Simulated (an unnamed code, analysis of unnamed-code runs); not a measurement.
# A hop of Si in Rb2SiAs2 (Ibam), charge −4

How high is the barrier when Si changes place in Rb2SiAs2 (Ibam)? The case: V_Si hop (3.2 Å), charge −4, in a cell of 40 host atoms with 1 Si taken out.

Main program and level: unnamed code; plane-wave PAW DFT, PBEsol; nudged elastic band between two relaxed defect structures at fixed charge in a uniform background.

**1. The structure**

The cell holds 39 atoms: 16 Rb, 7 Si and 16 As. Its edges and angles: a = 15.135 Å, b = 9.633 Å, c = 15.513 Å, α = 69.6°, β = 36.6°, γ = 73.8°. It derives from Rb2SiAs2 (space group Ibam). Nearest the centre at fractional (0.250, 0.750, 0.750): Si18 at 1.59 Å, As32 at 1.78 Å, As37 at 1.78 Å, Rb13 at 3.12 Å, Rb10 at 3.12 Å, As31 at 3.65 Å, As29 at 3.65 Å, As24 at 3.65 Å. The cell carries charge −4.

The cell's shortest repeat is 9.6 Å.

**2. Relaxation of the start point, charge −4**

A barrier is counted from a minimum, so both ends are relaxed first. Small random displacements break the symmetry of the ideal sites, so that the defect can distort if it gains by it. The charge of −4 is set by the electron count, and a uniform background keeps the cell neutral. A width of 0.01 eV lets levels that lie close at the Fermi energy share an electron.

A first try with fixed occupations did not converge, so this run has a small smearing.

Contents of qm4.start_smeared/input.yaml:

```yaml
crystal:
  lattice:
    - [0.0, 13.72846988, 6.37153979]
    - [7.22477582, 0.0, 6.37153979]
    - [7.22477582, 13.72846988, 0.0]
  atoms:
    - { symbol: Rb, position: [0.2390505, 0.2609495, 0.90473585] }
    - { symbol: Rb, position: [0.4890505, 0.5109495, 0.15473585] }
    - { symbol: Rb, position: [0.7390505, 0.7609495, 0.40473585] }
    - { symbol: Rb, position: [0.9890505, 0.0109495, 0.65473585] }
    - { symbol: Rb, position: [0.0109495, 0.9890505, 0.34526415] }
    - { symbol: Rb, position: [0.2609495, 0.2390505, 0.59526415] }
    - { symbol: Rb, position: [0.5109495, 0.4890505, 0.84526415] }
    - { symbol: Rb, position: [0.7609495, 0.7390505, 0.09526415] }
    - { symbol: Rb, position: [0.09526415, 0.40473585, 0.2609495] }
    - { symbol: Rb, position: [0.34526415, 0.65473585, 0.5109495] }
    - { symbol: Rb, position: [0.59526415, 0.90473585, 0.7609495] }
    - { symbol: Rb, position: [0.84526415, 0.15473585, 0.0109495] }
    - { symbol: Rb, position: [0.15473585, 0.84526415, 0.9890505] }
    - { symbol: Rb, position: [0.40473585, 0.09526415, 0.2390505] }
    - { symbol: Rb, position: [0.65473585, 0.34526415, 0.4890505] }
    - { symbol: Rb, position: [0.90473585, 0.59526415, 0.7390505] }
    - { symbol: Si, position: [0.125, 0.625, 0.375] }
    - { symbol: Si, position: [0.375, 0.875, 0.625] }
    - { symbol: Si, position: [0.625, 0.125, 0.875] }
    - { symbol: Si, position: [0.875, 0.375, 0.125] }
    - { symbol: Si, position: [0.375, 0.875, 0.125] }
    - { symbol: Si, position: [0.625, 0.125, 0.375] }
    - { symbol: Si, position: [0.875, 0.375, 0.625] }
    - { symbol: As, position: [0.03150065, 0.46849935, 0.87062094] }
    - { symbol: As, position: [0.28150065, 0.71849935, 0.12062094] }
    - { symbol: As, position: [0.53150065, 0.96849935, 0.37062094] }
    - { symbol: As, position: [0.78150065, 0.21849935, 0.62062094] }
    - { symbol: As, position: [0.21849935, 0.78150065, 0.37937906] }
    - { symbol: As, position: [0.46849935, 0.03150065, 0.62937906] }
    - { symbol: As, position: [0.71849935, 0.28150065, 0.87937906] }
    - { symbol: As, position: [0.96849935, 0.53150065, 0.12937906] }
    - { symbol: As, position: [0.12062094, 0.87937906, 0.78150065] }
    - { symbol: As, position: [0.37062094, 0.12937906, 0.03150065] }
    - { symbol: As, position: [0.62062094, 0.37937906, 0.28150065] }
    - { symbol: As, position: [0.87062094, 0.62937906, 0.53150065] }
    - { symbol: As, position: [0.12937906, 0.37062094, 0.46849935] }
    - { symbol: As, position: [0.37937906, 0.62062094, 0.71849935] }
    - { symbol: As, position: [0.62937906, 0.87062094, 0.96849935] }
    - { symbol: As, position: [0.87937906, 0.12062094, 0.21849935] }
total_charge: -4
basis:
  ecutwfc: 420
  xc_grid: 2
hamiltonian:
  xc: pbesol
kpoints:
  mp_grid: { grid: [1, 1, 1] }
scf:
  occupations: { method: fermi_dirac, width: 0.01 }
  max_iter: 120
output:
  forces: true
relax:
  f_tol: 0.02
  max_steps: 70
  random_displacement: { amplitude: 0.03, seed: 3413 }
```

The run is started by

```console
dft run input.yaml --threads 4 --pin off --max-ram 7536MiB --backend cpu --events-out ev --progress --plain --runs-dir out
```

Numbers of over 12 decimals in the logs are rounded to 6 here.

The log of the run:

```text
[... repeated set-up lines and file paths are left out, and long positions are rounded to six places ...]
The last accepted step is kept in <dir> (removed where the run ends without a failure and the disk answers)
Engine: dft, x86_64-unknown-linux-gnu
Pseudopotentials: kind: paw
Pseudopotential: Rb, paw, valence charge 9, recommended cutoff 420 eV (normal), Rb.paw
Pseudopotential: Si, paw, valence charge 4, recommended cutoff 420 eV (normal), Si.paw
Pseudopotential: As, paw, valence charge 15, recommended cutoff 420 eV (normal), As.paw
Functional definition: PBEsol
  exchange = pbesol_x
  correlation = pbesol_c
Crystal: 39 atoms, lattice volume = 1263.924 Å³
Basis set: ecut = 420 eV, 24677 PW (Γ), exchange–correlation on 216×144×216 points (8 copies of the dense FFT grid, shifted against one another)
Bands: 250, of which v1, the nominal top of the filled ones, is band 208 counted from 1 (207 counted from 0)
Symmetry: 1 space group operations
k-points: 1
Non-local potential: Rb, projectors of the file, l = 0: 3, l = 1: 2, l = 2: 2
Non-local potential: Si, projectors of the file, l = 0: 2, l = 1: 2, l = 2: 2
Non-local potential: As, projectors of the file, l = 0: 2, l = 1: 2, l = 2: 3, l = 3: 1
PAW form: soft (Blöchl's): semilocal exchange-correlation on the pseudo side does not see the compensation charge
PAW frozen core: Rb, regenerated for the run's functional, and the local potential with it (the file was generated under x = pbe(κ = 0.804, μ = 0.219515), c = pbe(β = 0.066725))
PAW frozen core: Si, regenerated for the run's functional, and the local potential with it (the file was generated under x = pbe(κ = 0.804, μ = 0.219515), c = pbe(β = 0.066725))
PAW frozen core: As, regenerated for the run's functional, and the local potential with it (the file was generated under x = pbe(κ = 0.804, μ = 0.219515), c = pbe(β = 0.066725))
PAW one-centre angular grid: Rb, 110 points (default); XC on 64 Gauss nodes
PAW one-centre angular grid: Si, 110 points (default); XC on 64 Gauss nodes
PAW one-centre angular grid: As, 590 points (default); XC on 64 Gauss nodes
Initial density: superposition of atomic densities (neutral atoms scaled as one to the charged cell's electrons: chi_scale 0, normalization atom), corrected by the library's trained network
Initial wavefunctions: pseudopotential atomic-orbital guess
Functional: x = pbesol(κ = 0.804, μ = 0.123457), c = pbesol(β = 0.046)
SCF iter   1: F=—  HF=-132821.968586 eV  |F-HF|=—  |Δ(HF+E_count)|=         —  Δρ=1.84e-2  dr2=1.30e1  ethr=1.77e-3  ⟨swp⟩=6.0  Hψ=975  notcnv=0  defer=24
preconditioner: auto → Resta (q_TF=auto, 2.267 Å⁻¹)  ε∞=3.3  [insulator: Δε(μ)=0.687 eV  Ē_g=10.271 eV  σ=0.010 eV  W_gap=1.00  n_scr=264 (ndim 8)  ℏωp=15.6 eV  f_vac=0.094  D(μ)=0.00/eV (n_scr^D=0)  ε∞_Penn≈3.3]
SCF iter   2: F=—  HF=-132818.856474 eV  |F-HF|=—  |Δ(HF+E_count)|=    3.11e0  Δρ=1.05e-2  dr2=6.15e0  ethr=1.77e-3  ⟨swp⟩=4.0  Hψ=505  notcnv=0  defer=38
SCF iter   3: F=—  HF=-132818.811621 eV  |F-HF|=—  |Δ(HF+E_count)|=   4.49e-2  Δρ=7.69e-3  dr2=4.57e0  ethr=1.48e-3  ⟨swp⟩=3.0  Hψ=327  notcnv=0  defer=33
SCF iter   4: F=—  HF=-132818.035094 eV  |F-HF|=—  |Δ(HF+E_count)|=   7.77e-1  Δρ=3.69e-3  dr2=1.23e0  ethr=1.10e-3  ⟨swp⟩=3.0  Hψ=252  notcnv=0  defer=33
SCF iter   5: F=—  HF=-132818.362936 eV  |F-HF|=—  |Δ(HF+E_count)|=   3.28e-1  Δρ=6.63e-3  dr2=6.03e0  ethr=2.96e-4  ⟨swp⟩=4.0  Hψ=311  notcnv=0  defer=30  recentre
SCF iter   6: F=—  HF=-132817.998156 eV  |F-HF|=—  |Δ(HF+E_count)|=   3.65e-1  Δρ=3.19e-3  dr2=9.46e-1  ethr=2.96e-4  ⟨swp⟩=3.0  Hψ=248  notcnv=0  defer=30
SCF iter   7: F=—  HF=-132817.985039 eV  |F-HF|=—  |Δ(HF+E_count)|=   1.31e-2  Δρ=1.28e-3  dr2=2.11e-1  ethr=2.28e-4  ⟨swp⟩=1.0  Hψ=288  notcnv=0  defer=30
SCF iter   8: F=—  HF=-132817.983453 eV  |F-HF|=—  |Δ(HF+E_count)|=   1.59e-3  Δρ=6.58e-4  dr2=5.86e-2  ethr=5.06e-5  ⟨swp⟩=1.0  Hψ=220  notcnv=0  defer=30
SCF iter   9: F=—  HF=-132817.983195 eV  |F-HF|=—  |Δ(HF+E_count)|=   2.58e-4  Δρ=2.42e-4  dr2=2.45e-3  ethr=1.41e-5  ⟨swp⟩=1.0  Hψ=220  notcnv=0  defer=30
SCF iter  10: F=—  HF=-132817.984719 eV  |F-HF|=—  |Δ(HF+E_count)|=   1.52e-3  Δρ=4.59e-4  dr2=1.93e-2  ethr=5.89e-7  ⟨swp⟩=2.0  Hψ=250  notcnv=0  defer=30
SCF iter  11: F=—  HF=-132817.984763 eV  |F-HF|=—  |Δ(HF+E_count)|=   4.39e-5  Δρ=4.76e-4  dr2=2.37e-2  ethr=5.89e-7  ⟨swp⟩=2.0  Hψ=224  notcnv=0  defer=30
SCF iter  12: F=—  HF=-132817.984439 eV  |F-HF|=—  |Δ(HF+E_count)|=   3.24e-4  Δρ=6.44e-5  dr2=4.06e-4  ethr=5.89e-7  ⟨swp⟩=2.0  Hψ=221  notcnv=0  defer=30
SCF iter  13: F=—  HF=-132817.984429 eV  |F-HF|=—  |Δ(HF+E_count)|=   1.01e-5  Δρ=2.05e-5  dr2=4.09e-5  ethr=9.76e-8  ⟨swp⟩=2.0  Hψ=226  notcnv=0  defer=30
SCF iter  14: F=-132817.984427 eV  HF=-132817.984429 eV  |F-HF|=1.77e-6  |Δ(HF+E_count)|=   6.46e-8  Δρ=5.25e-6  dr2=2.35e-6  ethr=2.40e-9  ⟨swp⟩=3.0  Hψ=709  notcnv=0
SCF 1 converged in 14 iterations: F = -132817.984427 eV  dr2 = 2.35e-6
  greatest PAW one-centre occupation: 0.999 electrons in one spin orbital (limit 2), on the As atom at site 31 (counted from 0), in its partial waves of l = 2
relax step   1: F+E_penalty+E_count = -132817.98442715 eV  Δ(F+E_penalty+E_count) = +0.000e0 eV  max|allowed force component| = 1.383e0 eV/Å  Δτ_max = 0.0000 Å  (14 SCF iters, dr2 threshold 1.00e-5 eV, accepted)
[... the SCF cycles and remarks between the steps are left out from here to the last step ...]
relax step   2: F+E_penalty+E_count = -132818.90480067 eV  Δ(F+E_penalty+E_count) = -9.204e-1 eV  max|allowed force component| = 7.481e-1 eV/Å  Δτ_max = 0.1950 Å  (12 SCF iters, dr2 threshold 1.00e-4 eV, accepted)
relax step   3: F+E_penalty+E_count = -132819.35060621 eV  Δ(F+E_penalty+E_count) = -4.458e-1 eV  max|allowed force component| = 1.238e-1 eV/Å  Δτ_max = 0.1937 Å  (7 SCF iters, dr2 threshold 3.50e-5 eV, accepted)
relax step   4: F+E_penalty+E_count = -132819.41070536 eV  Δ(F+E_penalty+E_count) = -6.010e-2 eV  max|allowed force component| = 1.867e-1 eV/Å  Δτ_max = 0.1175 Å  (8 SCF iters, dr2 threshold 9.57e-7 eV, accepted)
relax step   5: F+E_penalty+E_count = -132819.43296642 eV  Δ(F+E_penalty+E_count) = -2.226e-2 eV  max|allowed force component| = 7.187e-2 eV/Å  Δτ_max = 0.0301 Å  (6 SCF iters, dr2 threshold 2.18e-6 eV, accepted)
relax step   6: F+E_penalty+E_count = -132819.44003196 eV  Δ(F+E_penalty+E_count) = -7.066e-3 eV  max|allowed force component| = 3.191e-2 eV/Å  Δτ_max = 0.0410 Å  (7 SCF iters, dr2 threshold 7.65e-7 eV, accepted)
relax step   7: F+E_penalty+E_count = -132819.43730844 eV  Δ(F+E_penalty+E_count) = +2.724e-3 eV  max|allowed force component| = 3.439e-2 eV/Å  Δτ_max = 0.0692 Å  (8 SCF iters, rejected (line search))
relax step   8: F+E_penalty+E_count = -132819.44326051 eV  Δ(F+E_penalty+E_count) = -3.229e-3 eV  max|allowed force component| = 2.218e-2 eV/Å  Δτ_max = 0.0316 Å  (8 SCF iters, accepted)
SCF iter   1: F=—  HF=-132819.443521 eV  |F-HF|=—  |Δ(HF+E_count)|=         —  Δρ=5.25e-4  dr2=2.99e-3  ethr=6.49e-6  ⟨swp⟩=4.0  Hψ=452  notcnv=0  defer=31
SCF iter   2: F=—  HF=-132819.442579 eV  |F-HF|=—  |Δ(HF+E_count)|=   9.42e-4  Δρ=2.28e-4  dr2=4.76e-4  ethr=7.19e-7  ⟨swp⟩=2.0  Hψ=459  notcnv=0  defer=31
SCF iter   3: F=—  HF=-132819.442434 eV  |F-HF|=—  |Δ(HF+E_count)|=   1.45e-4  Δρ=3.62e-5  dr2=2.65e-5  ethr=1.14e-7  ⟨swp⟩=2.0  Hψ=387  notcnv=0  defer=31
SCF iter   4: F=—  HF=-132819.443615 eV  |F-HF|=—  |Δ(HF+E_count)|=   1.18e-3  Δρ=1.42e-5  dr2=1.03e-5  ethr=6.38e-9  ⟨swp⟩=2.0  Hψ=417  notcnv=0  defer=31
SCF iter   5: F=—  HF=-132819.443615 eV  |F-HF|=—  |Δ(HF+E_count)|=   4.90e-7  Δρ=5.01e-6  dr2=1.76e-6  ethr=2.48e-9  ⟨swp⟩=2.0  Hψ=422  notcnv=0  defer=31
SCF iter   6: F=—  HF=-132819.443614 eV  |F-HF|=—  |Δ(HF+E_count)|=   1.28e-7  Δρ=2.13e-6  dr2=1.56e-7  ethr=4.23e-10  ⟨swp⟩=2.0  Hψ=262  notcnv=0  defer=31
SCF iter   7: F=-132819.443614 eV  HF=-132819.443614 eV  |F-HF|=6.40e-10  |Δ(HF+E_count)|=   4.78e-8  Δρ=7.78e-7  dr2=1.51e-8  ethr=2.40e-11  ⟨swp⟩=4.0  Hψ=750  notcnv=0
SCF 9 converged in 7 iterations: F = -132819.443614 eV  dr2 = 1.51e-8
relax step   9: F+E_penalty+E_count = -132819.44361446 eV  Δ(F+E_penalty+E_count) = -3.540e-4 eV  max|allowed force component| = 6.995e-3 eV/Å  Δτ_max = 0.0099 Å  (7 SCF iters, accepted)
SCF converged after 7 iterations
Free energy (F): -132819.443614 eV
Harris-Foulkes:  -132819.443614 eV  (|F-HF|=6.40e-10)
Internal energy: -132819.443585 eV  (E = F + TS)
E sigma→0 (E₀):  -132819.443600 eV
Entropy (-TS):   -0.000030 eV (-0.001 meV/atom)
Fermi energy:    6.502816 eV
--- Per-component energies (eV) ---
  E_band       = -5666.999197
  E_kinetic    = 5082.709720
  E_local      = -46508.025269  (includes V_loc(G=0)·N_el)
  E_nonlocal   = -7717.192879
  E_hartree    = 22119.418429
  E_xc         = -3752.943696
  E_vxc        = -3832.910421  (∫ρ·V_xc dr)
  E_paw        = -73288.590738  (= ΣΔE_a)
  E_vpaw       = 3069.579831  (= ΣTr[D̂ρ^β])
  E_aug_tail   = 0.000154  (compensation charges beyond the density's cutoff)
  E_ewald      = -28772.481820
  E_core_change = 17.662515  (= ΣΔE_core)
  E_smearing   = -0.000030  (= −TS)
  E_closure    = -0.000000  (closes the sum)
  E_deformation_potential = -47.055433  (in the stress; not in F)
  Σ components = -132819.443614   (vs F -132819.443614, Δ=0.00e0)
--- Forces (eV/Å), atoms counted from 1 ---
  atom   1  Rb    -0.00034556     0.00026602     0.00180622
  atom   2  Rb    -0.00075108     0.00041745    -0.00012739
  atom   3  Rb    -0.00079544     0.00143645     0.00031995
  atom   4  Rb    -0.00166195    -0.00044143    -0.00105117
  atom   5  Rb     0.00077958    -0.00099454    -0.00035848
  atom   6  Rb     0.00030624    -0.00029627     0.00020892
  atom   7  Rb     0.00176858    -0.00062475    -0.00105513
  atom   8  Rb     0.00019977    -0.00024049     0.00210345
  atom   9  Rb    -0.00192489    -0.00018382     0.00099557
  atom  10  Rb    -0.00073439     0.00012326    -0.00256873
  atom  11  Rb    -0.00131143    -0.00115568    -0.00002078
  atom  12  Rb    -0.00127566    -0.00094460    -0.00045811
  atom  13  Rb    -0.00024251     0.00048815    -0.00163406
  atom  14  Rb     0.00132285     0.00060159     0.00010478
  atom  15  Rb     0.00124056     0.00104946    -0.00174088
  atom  16  Rb     0.00182908    -0.00029258     0.00101330
  atom  17  Si    -0.00033855     0.00009669    -0.00699469
  atom  18  Si     0.00208165     0.00206104     0.00299337
  atom  19  Si     0.00007232    -0.00054312     0.00004353
  atom  20  Si     0.00008623     0.00134879    -0.00368683
  atom  21  Si     0.00018424     0.00010722     0.00292372
  atom  22  Si    -0.00025740     0.00073091    -0.00179434
  atom  23  Si    -0.00017549    -0.00055377     0.00271799
  atom  24  As    -0.00127365     0.00062370     0.00121302
  atom  25  As     0.00404586     0.00400250    -0.00093516
  atom  26  As     0.00103268    -0.00009177    -0.00036245
  atom  27  As    -0.00040567     0.00040434     0.00196038
  atom  28  As    -0.00404910    -0.00379192    -0.00070272
  atom  29  As    -0.00056525    -0.00179443     0.00237643
  atom  30  As     0.00100735     0.00030813     0.00161283
  atom  31  As     0.00108874    -0.00083779     0.00198187
  atom  32  As    -0.00042483     0.00060483     0.00056155
  atom  33  As    -0.00097615     0.00111879     0.00149384
  atom  34  As    -0.00113708     0.00071397     0.00009393
  atom  35  As     0.00399330    -0.00375298    -0.00084687
  atom  36  As    -0.00413046     0.00391617    -0.00101428
  atom  37  As    -0.00119343    -0.00110875    -0.00179917
  atom  38  As     0.00107646    -0.00022713     0.00055303
  atom  39  As     0.00185347    -0.00255604     0.00007217
  max |Σ_I F_I| component: 1.24e-5 eV/Å
--- Relaxed structure (9 steps of the walk, 8 accepted, 0 SCFs on fresh bases) ---
  F+E_penalty+E_count = -132819.44361446 eV   max|allowed force component| = 6.995e-3 eV/Å
  atoms:
    - { symbol: Rb, position: [0.227818, 0.308517, 0.892949] }
    - { symbol: Rb, position: [0.502874, 0.511725, 0.156810] }
    - { symbol: Rb, position: [0.755656, 0.762263, 0.387348] }
    - { symbol: Rb, position: [0.988665, 0.007696, 0.662974] }
    - { symbol: Rb, position: [0.012981, 1.001298, 0.328618] }
    - { symbol: Rb, position: [0.262350, 0.255123, 0.595239] }
    - { symbol: Rb, position: [0.508923, 0.487328, 0.840674] }
    - { symbol: Rb, position: [0.808462, 0.727567, 0.071263] }
    - { symbol: Rb, position: [0.091620, 0.412808, 0.257747] }
    - { symbol: Rb, position: [0.321042, 0.642891, 0.558832] }
    - { symbol: Rb, position: [0.579635, 0.906735, 0.761777] }
    - { symbol: Rb, position: [0.845176, 0.137123, 0.012611] }
    - { symbol: Rb, position: [0.143435, 0.820686, 0.977897] }
    - { symbol: Rb, position: [0.407970, 0.078724, 0.251182] }
    - { symbol: Rb, position: [0.637982, 0.344788, 0.505429] }
    - { symbol: Rb, position: [0.913816, 0.590742, 0.737387] }
    - { symbol: Si, position: [0.125906, 0.624640, 0.374558] }
    - { symbol: Si, position: [0.373911, 0.873592, 0.626572] }
    - { symbol: Si, position: [0.625793, 0.124549, 0.874633] }
    - { symbol: Si, position: [0.876382, 0.376234, 0.123986] }
    - { symbol: Si, position: [0.375790, 0.874525, 0.124651] }
    - { symbol: Si, position: [0.625174, 0.124954, 0.375284] }
    - { symbol: Si, position: [0.875797, 0.374511, 0.624658] }
    - { symbol: As, position: [0.005658, 0.441261, 0.881670] }
    - { symbol: As, position: [0.286674, 0.713859, 0.118315] }
    - { symbol: As, position: [0.545933, 0.959458, 0.363815] }
    - { symbol: As, position: [0.786561, 0.212023, 0.619041] }
    - { symbol: As, position: [0.215226, 0.785372, 0.380778] }
    - { symbol: As, position: [0.459501, 0.045910, 0.631454] }
    - { symbol: As, position: [0.713413, 0.285142, 0.881992] }
    - { symbol: As, position: [0.941606, 0.505964, 0.171484] }
    - { symbol: As, position: [0.131294, 0.921174, 0.756706] }
    - { symbol: As, position: [0.369542, 0.130617, 0.035287] }
    - { symbol: As, position: [0.613508, 0.381162, 0.296592] }
    - { symbol: As, position: [0.870333, 0.631826, 0.535143] }
    - { symbol: As, position: [0.133108, 0.369059, 0.462208] }
    - { symbol: As, position: [0.422017, 0.631160, 0.691318] }
    - { symbol: As, position: [0.631887, 0.868332, 0.964044] }
    - { symbol: As, position: [0.881422, 0.113414, 0.209616] }
```

Elapsed: 43 s, on 4 threads of Intel Xeon Platinum 8375C at 2.90GHz (Ice Lake), shared host; peak memory 1.6 GiB.

Relaxation path:

```csv
step,energy less that of the first step (eV),largest force component (eV/Å)
1,0.0000,1.3834
2,-0.9204,0.7480
3,-1.3662,0.1238
4,-1.4263,0.1867
5,-1.4485,0.0719
6,-1.4556,0.0319
7,-1.4529,0.0344
8,-1.4588,0.0222
9,-1.4592,0.0070
```

Relaxation step 7 was tried and not accepted.

The atoms that moved most (Å, from the sites as typed, ahead of the random displacement, the mean shift of all atoms taken out):

```csv
atom,dx,dy,dz,length
Rb1,0.261,-0.322,0.230,0.474
Rb10,0.263,0.319,-0.231,0.473
Rb13,-0.256,-0.314,-0.230,0.466
Rb8,-0.254,0.317,0.228,0.466
As24,-0.115,-0.209,-0.340,0.415
As37,-0.118,0.206,0.337,0.412
As31,0.122,0.203,-0.336,0.411
As32,0.125,-0.200,0.333,0.408
```

Final coordinates:

```xyz
39
Lattice="0.0000 13.7285 6.3715 7.2248 0.0000 6.3715 7.2248 13.7285 0.0000" Properties=species:S:1:pos:R:3 pbc="T T T"
Rb    8.6803   15.3864    3.4173
Rb    4.8300    9.0564    6.4646
Rb    8.3057   15.6917    9.6715
Rb    4.8454   22.6745    6.3484
Rb    9.6083    4.6896    6.4625
Rb    6.1437   11.7734    3.2971
Rb    9.5945   18.5279    6.3476
Rb    5.7714   12.0773    9.7869
Rb    4.8446    4.7963    3.2140
Rb    8.6822   12.0793    6.1417
Rb   12.0546   18.4155    9.4705
Rb    1.0818   11.7761    6.2588
Rb   12.9944   15.3942    6.1429
Rb    2.3835    9.0491    3.1010
Rb    6.1426   15.6973    6.2618
Rb    9.5954   22.6685    9.5864
Si    7.2190    6.8706    4.7821
Si   10.8383   13.7351    7.9485
Si    7.2189   20.5985    4.7808
Si    3.6140   13.7335    7.9811
Si    7.2188    6.8703    7.9664
Si    3.6141   13.7348    4.7795
Si    7.2188   20.5989    7.9664
As    9.5579   12.1817    2.8476
As    6.0123    5.5599    6.3749
As    9.5603   12.4894    9.5917
As    6.0043   19.2968    6.3625
As    8.4252    8.1822    6.3754
As    4.8938   14.9771    3.2203
As    8.4323   21.9025    6.3623
As    4.8944   15.2810    9.2233
As   12.1223   12.1909    6.7058
As    1.1986    5.5577    3.1868
As    4.8966   12.4943    6.3376
As    8.4311   19.2950    9.5711
As    6.0057    8.1728    3.1996
As    9.5546   15.2844    6.7104
As   13.2385   21.9097    9.5587
As    2.3338   14.9783    6.3386
```

Neighbours of Si18 at the end:

```csv
atom,distance (Å)
As32,2.362
As37,2.362
As29,2.425
As26,2.426
Si22,3.203
Rb10,3.264
Rb13,3.265
Rb6,3.634
Rb3,3.635
```

Read from the output:

```
free energy                                                                                       : -132819.4436 eV
r.m.s. move of the farther half of the atoms                                                      : 0.1077 Å
largest move from the ideal geometry of this structure, a common shift of the far atoms taken out : 0.4760 Å
```

The relaxation gained 1.459 eV and ended with a largest force component of 0.0070 eV/Å.

(Part 1 of 4 ends here.)

[Logs are printed without paths, hosts, clocks, repeated set-up lines and the standing remarks that a program may print on its own settings, such as how far it seeks lower states.]

[Hosts, paths, dates, database ids (printed as entryN), source tags and the programs' standing remarks are cut or masked in the printed files.]
